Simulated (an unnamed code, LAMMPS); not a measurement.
## A ladder of settings on aqueous N(CH3)4+ and BF4-, 1.9 mol of salt per kg of water at 300 K (215 atoms)

One fixed geometry of aqueous N(CH3)4+ and BF4-, 1.9 mol of salt per kg of water at 300 K (215 atoms) is solved on a ladder of settings. A setting counts as converged where the r.m.s. difference of forces stays under 1 % of the r.m.s. force.

Calculated with the unnamed code; Kohn-Sham DFT, PBE+D4, PAW (set soft_2), plane waves.

### 1. The structure

The cell holds 215 atoms: 8 C, 2 N, 138 H, 2 B, 8 F and 57 O. Cell: a = 12.910 Å, b = 12.910 Å, c = 12.910 Å, α = 90.0°, β = 90.0°, γ = 90.0°. 57 H2O, 2 N(CH3)4+, 2 BF4- placed at random, at 1.04 g/cm³; overlaps pushed apart, then 10 ps at 420 K with stiff harmonic cages for PF6 and BF4 with UFF radii; MMFF94 bonds, angles, torsions, charges and radii (Halgren, J. Comput. Chem. 17, 490 (1996)) in harmonic and 12-6 forms; SPC/E water (Berendsen, Grigera and Straatsma, J. Phys. Chem. 91, 6269 (1987)); charges of ions scaled by 0.85. Snapshot after 20 ps at 300 K and fixed volume.

What the set-up can't give: The network of contacts between molecules at the start is that of the classical potential that made the cell, and needn't be the one that DFT or experiment would give. The concentration wasn't checked against solubility and may exceed it. The density was typed from a rule of thumb and may lie off the real one at this temperature. The Brillouin zone is sampled at Γ only, in a cell whose shortest periodic width is 13 Å.

### 2. Making the structure

A classical potential makes the cell.

This step: classical MD, stiff harmonic cages for PF6 and BF4 with UFF radii; MMFF94 bonds, angles, torsions, charges and radii (Halgren, J. Comput. Chem. 17, 490 (1996)) in harmonic and 12-6 forms; SPC/E water (Berendsen, Grigera and Straatsma, J. Phys. Chem. 91, 6269 (1987)); charges of ions scaled by 0.85 (LAMMPS 22 Jul 2025 - Update 4).

in.lmp

```
# aqueous N(CH3)4+ and BF4-, 1.9 mol of salt per kg of water
units real
atom_style full
boundary p p p
bond_style harmonic
angle_style harmonic
dihedral_style opls
improper_style harmonic
special_bonds lj 0 0 0.5 coul 0 0 0.75
read_data data.lmp
neigh_modify delay 0 every 1 check yes one 4000
comm_modify cutoff 12.0
timestep 0.5
thermo_style custom step time temp pe press density
thermo_modify norm yes
# push overlapping molecules apart
pair_style soft 2.6
pair_coeff * * 0.0
variable a equal ramp(1,60)
fix ad all adapt 1 pair soft a * * v_a
velocity all create 420 844556 mom yes dist gaussian
fix lim all nve/limit 0.03
fix lan all langevin 420 420 50 844557 zero yes
thermo 1000
run 3000 post no
unfix ad
pair_style lj/cut/coul/long 9.0
pair_modify mix arithmetic tail yes
pair_coeff 1 1 0.0678 3.3680   # C
pair_coeff 2 2 0.0721 3.3270   # N
pair_coeff 3 3 0.0216 2.5400   # H
pair_coeff 4 4 0.1800 3.6375   # B
pair_coeff 5 5 0.0500 2.9970   # F
pair_coeff 6 6 0.1553 3.1660   # O
# [... 20 lines left out ...]
compute msd all msd com yes
thermo 5000
fix md all nvt temp 300 300 100
run 20000 post no
print "== T300: mean square displacement over the hold $(c_msd[4]:%.2f) A^2"
unfix md
uncompute msd
write_dump all custom T300.dump id type xs ys zs modify sort id
```

Launch:

```console
> lmp -in in.lmp -log none -nocite
```

Numbers of over 12 decimals in the logs are rounded to 6 here.

The log of the run:

```text
LAMMPS (22 Jul 2025 - Update 4)
Reading data file ...
  orthogonal box = (0 0 0) to (12.90954 12.90954 12.90954)
  215 atoms
  orthogonal box = (0 0 0) to (12.90954 12.90954 12.90954)
  166 bonds
  117 angles
  72 dihedrals
WARNING: Bond/angle/dihedral extent > half of periodic box length
   Step          Time           Temp          PotEng         Press         Density
         0   0              420            0.26774323     6545.4814      1.0409988
      1000   500            433.27804      1.0549389      25422.989      1.0409988
      2000   1000           373.28615      0.99958607     28465.988      1.0409988
[... 46 lines left out ...]
WARNING: Bond/angle/dihedral extent > half of periodic box length
   Step          Time           Temp          PotEng         Press         Density
[... 2 lines left out ...]
     25000   24000          325.77799     -3.5610916     -3773.4524      1.0409988
     30000   29000          247.15371     -3.5070268     -431.77143      1.0409988
     35000   34000          322.88154     -3.5855612      24.959834      1.0409988
     37000   36000          277.45806     -3.5476626     -604.64638      1.0409988
WARNING: Bond/angle/dihedral extent > half of periodic box length
== T300: mean square displacement over the hold 20.96 A^2
```

The input also reads data.lmp (atoms, bonds and types; not printed here).

### 3. Plane-wave single point

This run is the reference for what follows, at a cutoff of 420 eV.

input.yaml

```yaml
crystal:
  lattice:
    - [12.90954, 0.0, 0.0]
    - [0.0, 12.90954, 0.0]
    - [0.0, 0.0, 12.90954]
  atoms:
    - { symbol: C, position: [0.37357, 0.1733, 0.89239] }
    - { symbol: "N", position: [0.33089, 0.06547, 0.87327] }
    - { symbol: C, position: [0.39274, 0.01317, 0.79274] }
    - { symbol: C, position: [0.33924, 0.00674, 0.97214] }
    - { symbol: C, position: [0.22224, 0.08423, 0.8362] }
    - { symbol: H, position: [0.44777, 0.16272, 0.93516] }
    - { symbol: H, position: [0.32383, 0.21944, 0.9471] }
    - { symbol: H, position: [0.38293, 0.21372, 0.82443] }
    - { symbol: H, position: [0.47136, 0.00769, 0.81456] }
    - { symbol: H, position: [0.35605, 0.93815, 0.78152] }
    - { symbol: H, position: [0.38639, 0.062, 0.7211] }
    - { symbol: H, position: [0.32506, 0.04957, 0.04505] }
    - { symbol: H, position: [0.28714, 0.9369, 0.9716] }
    - { symbol: H, position: [0.41611, 0.97318, 0.98309] }
    - { symbol: H, position: [0.1776, 0.10846, 0.90383] }
    - { symbol: H, position: [0.19215, 0.01332, 0.80508] }
    - { symbol: H, position: [0.22149, 0.14112, 0.76882] }
    - { symbol: C, position: [0.80439, 0.09235, 0.37523] }
    - { symbol: "N", position: [0.76617, 0.12914, 0.2725] }
    - { symbol: C, position: [0.70149, 0.22672, 0.2695] }
    - { symbol: C, position: [0.86566, 0.14504, 0.21156] }
    - { symbol: C, position: [0.70212, 0.04163, 0.23195] }
    - { symbol: H, position: [0.84615, 0.02486, 0.36432] }
    - { symbol: H, position: [0.74078, 0.08351, 0.43262] }
    - { symbol: H, position: [0.8586, 0.14791, 0.40671] }
    - { symbol: H, position: [0.61672, 0.2107, 0.28779] }
    - { symbol: H, position: [0.74094, 0.28037, 0.32346] }
    - { symbol: H, position: [0.70354, 0.25995, 0.1909] }
    - { symbol: H, position: [0.9126, 0.07225, 0.21225] }
    - { symbol: H, position: [0.8401, 0.15414, 0.13001] }
    - { symbol: H, position: [0.89738, 0.22096, 0.23575] }
    - { symbol: H, position: [0.62703, 0.04077, 0.27327] }
    [... 177 atom lines left out ...]
    - { symbol: O, position: [0.47468, 0.53678, 0.0917] }
    - { symbol: H, position: [0.42891, 0.47635, 0.07577] }
    - { symbol: H, position: [0.52813, 0.54405, 0.03611] }
    - { symbol: O, position: [0.00512, 0.53088, 0.27571] }
    - { symbol: H, position: [0.98631, 0.60539, 0.28541] }
    - { symbol: H, position: [0.06858, 0.51467, 0.31707] }
kpoints:
  mp_grid: { grid: [1, 1, 1] }
hamiltonian:
  xc: pbe
  dispersion: d4
scf:
  occupations: { method: fixed }
output:
  forces: true
  stress: true
  populations: true
  dos:
    method: { smearing: { sigma: 0.15 } }
    de: 0.1
    projected: { site_lists: { B: [B], C: [C], F: [F], H: [H], "N": ["N"] } }
  eigenvalues: true
  write_density: true
  write_potential: true
  volumetric_format: npy
  elf: true
```

Launch:

```console
> dft run input.yaml --threads 4 --pin off --max-ram 8192MiB --backend cpu --events-out ev --progress --plain --runs-dir out
```

The log of the run:

```text
Engine: dft, aarch64-unknown-linux-gnu
Pseudopotentials: kind: paw
Pseudopotential: C, paw, valence charge 4, recommended cutoff 420 eV (normal), C.paw
Pseudopotential: N, paw, valence charge 5, recommended cutoff 420 eV (normal), N.paw
Pseudopotential: H, paw, valence charge 1, recommended cutoff 420 eV (normal), H.paw
Pseudopotential: B, paw, valence charge 3, recommended cutoff 420 eV (normal), B.paw
Pseudopotential: F, paw, valence charge 7, recommended cutoff 420 eV (normal), F.paw
Pseudopotential: O, paw, valence charge 6, recommended cutoff 420 eV (normal), O.paw
[... 5 lines on functional and potentials left out ...]
Crystal: 215 atoms, lattice volume = 2151.455 Å³
Basis set: ecut = 420 eV, 42115 PW (Γ), exchange–correlation on 180×180×180 points (8 copies of the dense FFT grid, shifted against one another)
Bands: 507, of which v1, the nominal top of the filled ones, is band 292 counted from 1 (291 counted from 0)
Symmetry: 1 space group operations
Space group: P1 (ITA 1), of the structure as read, at distance tolerance 1.3e-4 Å
k-points: 1
[... 13 lines on functional and potentials left out ...]
Initial density: superposition of atomic densities (neutral atoms: chi_scale 0, normalization atom), corrected by the library's trained network
Initial wavefunctions: pseudopotential atomic-orbital guess
Functional: x = pbe(κ = 0.804, μ = 0.219515), c = pbe(β = 0.066725)
SCF iter   1: F=—  HF=-44128.967383 eV  |F-HF|=—  |Δ(HF+E_count)|=         —  Δρ=3.56e-3  dr2=4.51e-1  ethr=1.77e-3  ⟨swp⟩=5.0  Hψ=1735  notcnv=0  defer=212
preconditioner: auto → Resta (q_TF=auto, 2.195 Å⁻¹)  ε∞=2.2  [insulator: Δε(μ)=3.771 eV  Ē_g=17.335 eV  n_scr=388 (ndim 8)  ℏωp=19.1 eV  f_vac=0.269  ε∞_Penn≈2.2]
SCF iter   2: F=—  HF=-44128.813392 eV  |F-HF|=—  |Δ(HF+E_count)|=   1.54e-1  Δρ=1.58e-3  dr2=9.90e-2  ethr=7.73e-5  ⟨swp⟩=2.0  Hψ=869  notcnv=0  defer=213
SCF iter   3: F=—  HF=-44128.766212 eV  |F-HF|=—  |Δ(HF+E_count)|=   4.72e-2  Δρ=7.65e-4  dr2=2.53e-2  ethr=1.70e-5  ⟨swp⟩=3.0  Hψ=586  notcnv=0  defer=213
SCF iter   4: F=—  HF=-44128.757421 eV  |F-HF|=—  |Δ(HF+E_count)|=   8.79e-3  Δρ=2.93e-4  dr2=2.44e-3  ethr=4.34e-6  ⟨swp⟩=2.0  Hψ=781  notcnv=0  defer=213
SCF iter   5: F=—  HF=-44128.756895 eV  |F-HF|=—  |Δ(HF+E_count)|=   5.26e-4  Δρ=1.36e-4  dr2=3.61e-4  ethr=4.18e-7  ⟨swp⟩=2.0  Hψ=582  notcnv=0  defer=213
SCF iter   6: F=—  HF=-44128.756864 eV  |F-HF|=—  |Δ(HF+E_count)|=   3.12e-5  Δρ=5.12e-5  dr2=4.82e-5  ethr=6.18e-8  ⟨swp⟩=2.0  Hψ=583  notcnv=0  defer=213
SCF iter   7: F=—  HF=-44128.757263 eV  |F-HF|=—  |Δ(HF+E_count)|=   3.99e-4  Δρ=1.51e-5  dr2=4.10e-6  ethr=8.24e-9  ⟨swp⟩=2.0  Hψ=583  notcnv=0  defer=211
SCF iter   8: F=—  HF=-44128.757265 eV  |F-HF|=—  |Δ(HF+E_count)|=   1.87e-6  Δρ=5.12e-6  dr2=4.72e-7  ethr=7.02e-10  ⟨swp⟩=2.0  Hψ=583  notcnv=0  defer=211
SCF iter   9: F=-44128.757265 eV  HF=-44128.757265 eV  |F-HF|=4.13e-8  |Δ(HF+E_count)|=   9.46e-8  Δρ=2.40e-6  dr2=9.82e-8  ethr=1.71e-11  ⟨swp⟩=22.0  Hψ=5043  notcnv=0
SCF 1 converged in 9 iterations: F = -44128.757265 eV  dr2 = 9.82e-8
  greatest PAW one-centre occupation: 0.930 electrons in one spin orbital (limit 2), on the F atom at site 38 (counted from 0), in its partial waves of l = 0
WARN: The input density's exchange-correlation potential varies sharply where the density is thin. Do not read a vacuum level from v_tot or v_xc, or from such a field of the output density. On a cell that repeats whose density bears no net charge and no dipole along the vacuum's axis use v_es (v_loc + v_h of the components); [...]
SCF converged after 9 iterations
Free energy (F): -44128.757265 eV
Harris-Foulkes:  -44128.757265 eV  (|F-HF|=4.13e-8)
Internal energy: -44128.757265 eV  (E = F + TS)
E sigma→0 (E₀):  -44128.757265 eV
Fermi energy:    -1.622779 eV
--- Per-component energies (eV) ---
  E_band       = -5560.965392
  E_kinetic    = 14584.754612
  E_local      = -49047.142695  (includes V_loc(G=0)·N_el)
  E_nonlocal   = 3890.995601
  E_hartree    = 18104.705568
  E_xc         = -6592.229625
  E_vxc        = -8407.161171  (∫ρ·V_xc dr)
  E_paw        = -11927.778019  (= ΣΔE_a)
  E_vpaw       = -2791.794172  (= ΣTr[D̂ρ^β])
  E_aug_tail   = -0.005354  (compensation charges beyond the density's cutoff)
  E_ewald      = -13135.245145
  E_disp       = -6.812208  (pairwise vdW)
  E_smearing   = -0.000000  (= −TS)
  E_closure    = 0.000000  (closes the sum)
  Σ components = -44128.757265   (vs F -44128.757265, Δ=0.00e0)
--- Forces (eV/Å), atoms counted from 1 ---
  atom   1  C      0.39629182    -0.96965797     3.43685408
  atom   2  N      0.16477837     1.87512429     0.71430490
  atom   3  C     -1.35931742     0.74869097    -1.58685425
  atom   4  C     -0.80174618    -1.66112796     1.10886458
  atom   5  C      0.08338416     0.40017710    -0.58711502
  atom   6  H     -0.33170673     0.13796889    -0.59722503
  atom   7  H      0.17136341    -0.71975010    -0.65729042
  atom   8  H      0.29892005     1.05721388    -2.29251718
  atom   9  H      1.24485586    -0.23531582     0.50409575
  atom  10  H      0.21859081    -0.33973810    -0.20441430
  atom  11  H      0.04924557    -0.64064497     0.51650841
  atom  12  H     -0.34781848     0.39113711    -0.76459040
  atom  13  H      0.46102764     0.86633210    -0.23619029
  atom  14  H      0.29032472     0.18211349    -0.54189232
[...]
atom 214  H      0.55802314    -0.38343980     0.23790187
  atom 215  H     -0.47192407     0.46616299    -0.15827108
  max |Σ_I F_I| component: 1.27e-4 eV/Å
--- Stress (GPa, compression-positive) ---
       -1.928707      -0.122028       0.349159
       -0.122026      -1.663846       0.180738
        0.349160       0.180739      -1.851331
  P = ⅓ Tr σ = -1.8146 GPa (-18.146 kbar)
--- Band table (eV) ---
  k-point 0: bands = ["-26.9193", "-26.2315", "-25.9143", "-25.2372", [... 491 levels ...], "11.1735", "11.1805", "11.2334", "11.2741", "11.2780", "11.3274", "11.3762", "11.4197", "11.4291", "11.4547", "11.4850", "11.4966"]
--- Löwdin populations: 215 sites ---
  site symbol       q [e]
     0      C      4.3531
     1      N      4.8433
     2      C      4.3493
[...]
214      H      0.6275
  spilling = 0.011073 (of n_electrons = 584.000000)
```

Run time: 49 s. Hardware: 4 threads of Arm Neoverse V2, shared host; peak memory 3.1 GiB; 3.2 min of CPU time.

The column dr2 measures how far the density is from self-consistency, as an energy; F and HF (Harris–Foulkes) agree once it is small.

The program notes that the exchange-correlation potential is rough where the density is thin.

The run gave:

| Quantity | Value |
| --- | --- |
| free energy | -44128.7573 eV |
| free energy per atom | -205.2500 eV/atom |
| SCF cycles | 9 |
| pressure | -1.815 GPa |
| r.m.s. force component | 0.6187 eV/Å |
| longest force | 3.593 eV/Å |
| Fermi energy | -1.623 eV |
| gap (highest filled to lowest empty level) | 3.812 eV |
| spilling of the projection | 0.01107 |

The r.m.s. force component of 0.62 eV/Å and the pressure of -1.8 GPa set the scale for the differences below.

[end of part 1 of 3]

[Logs are printed without paths, hosts, clocks, repeated set-up lines and the standing remarks that a program may print on its own settings, such as how far it seeks lower states.]

[Hosts, paths, dates, database ids (printed as entryN), source tags and the programs' standing remarks are cut or masked in the printed files.]

[The MMFF94 radii named for the starting cell were scaled by 0.96; in molecules described by MMFF94, hydrogen bound to N, O or S took a small fixed 12-6 site in their place.]
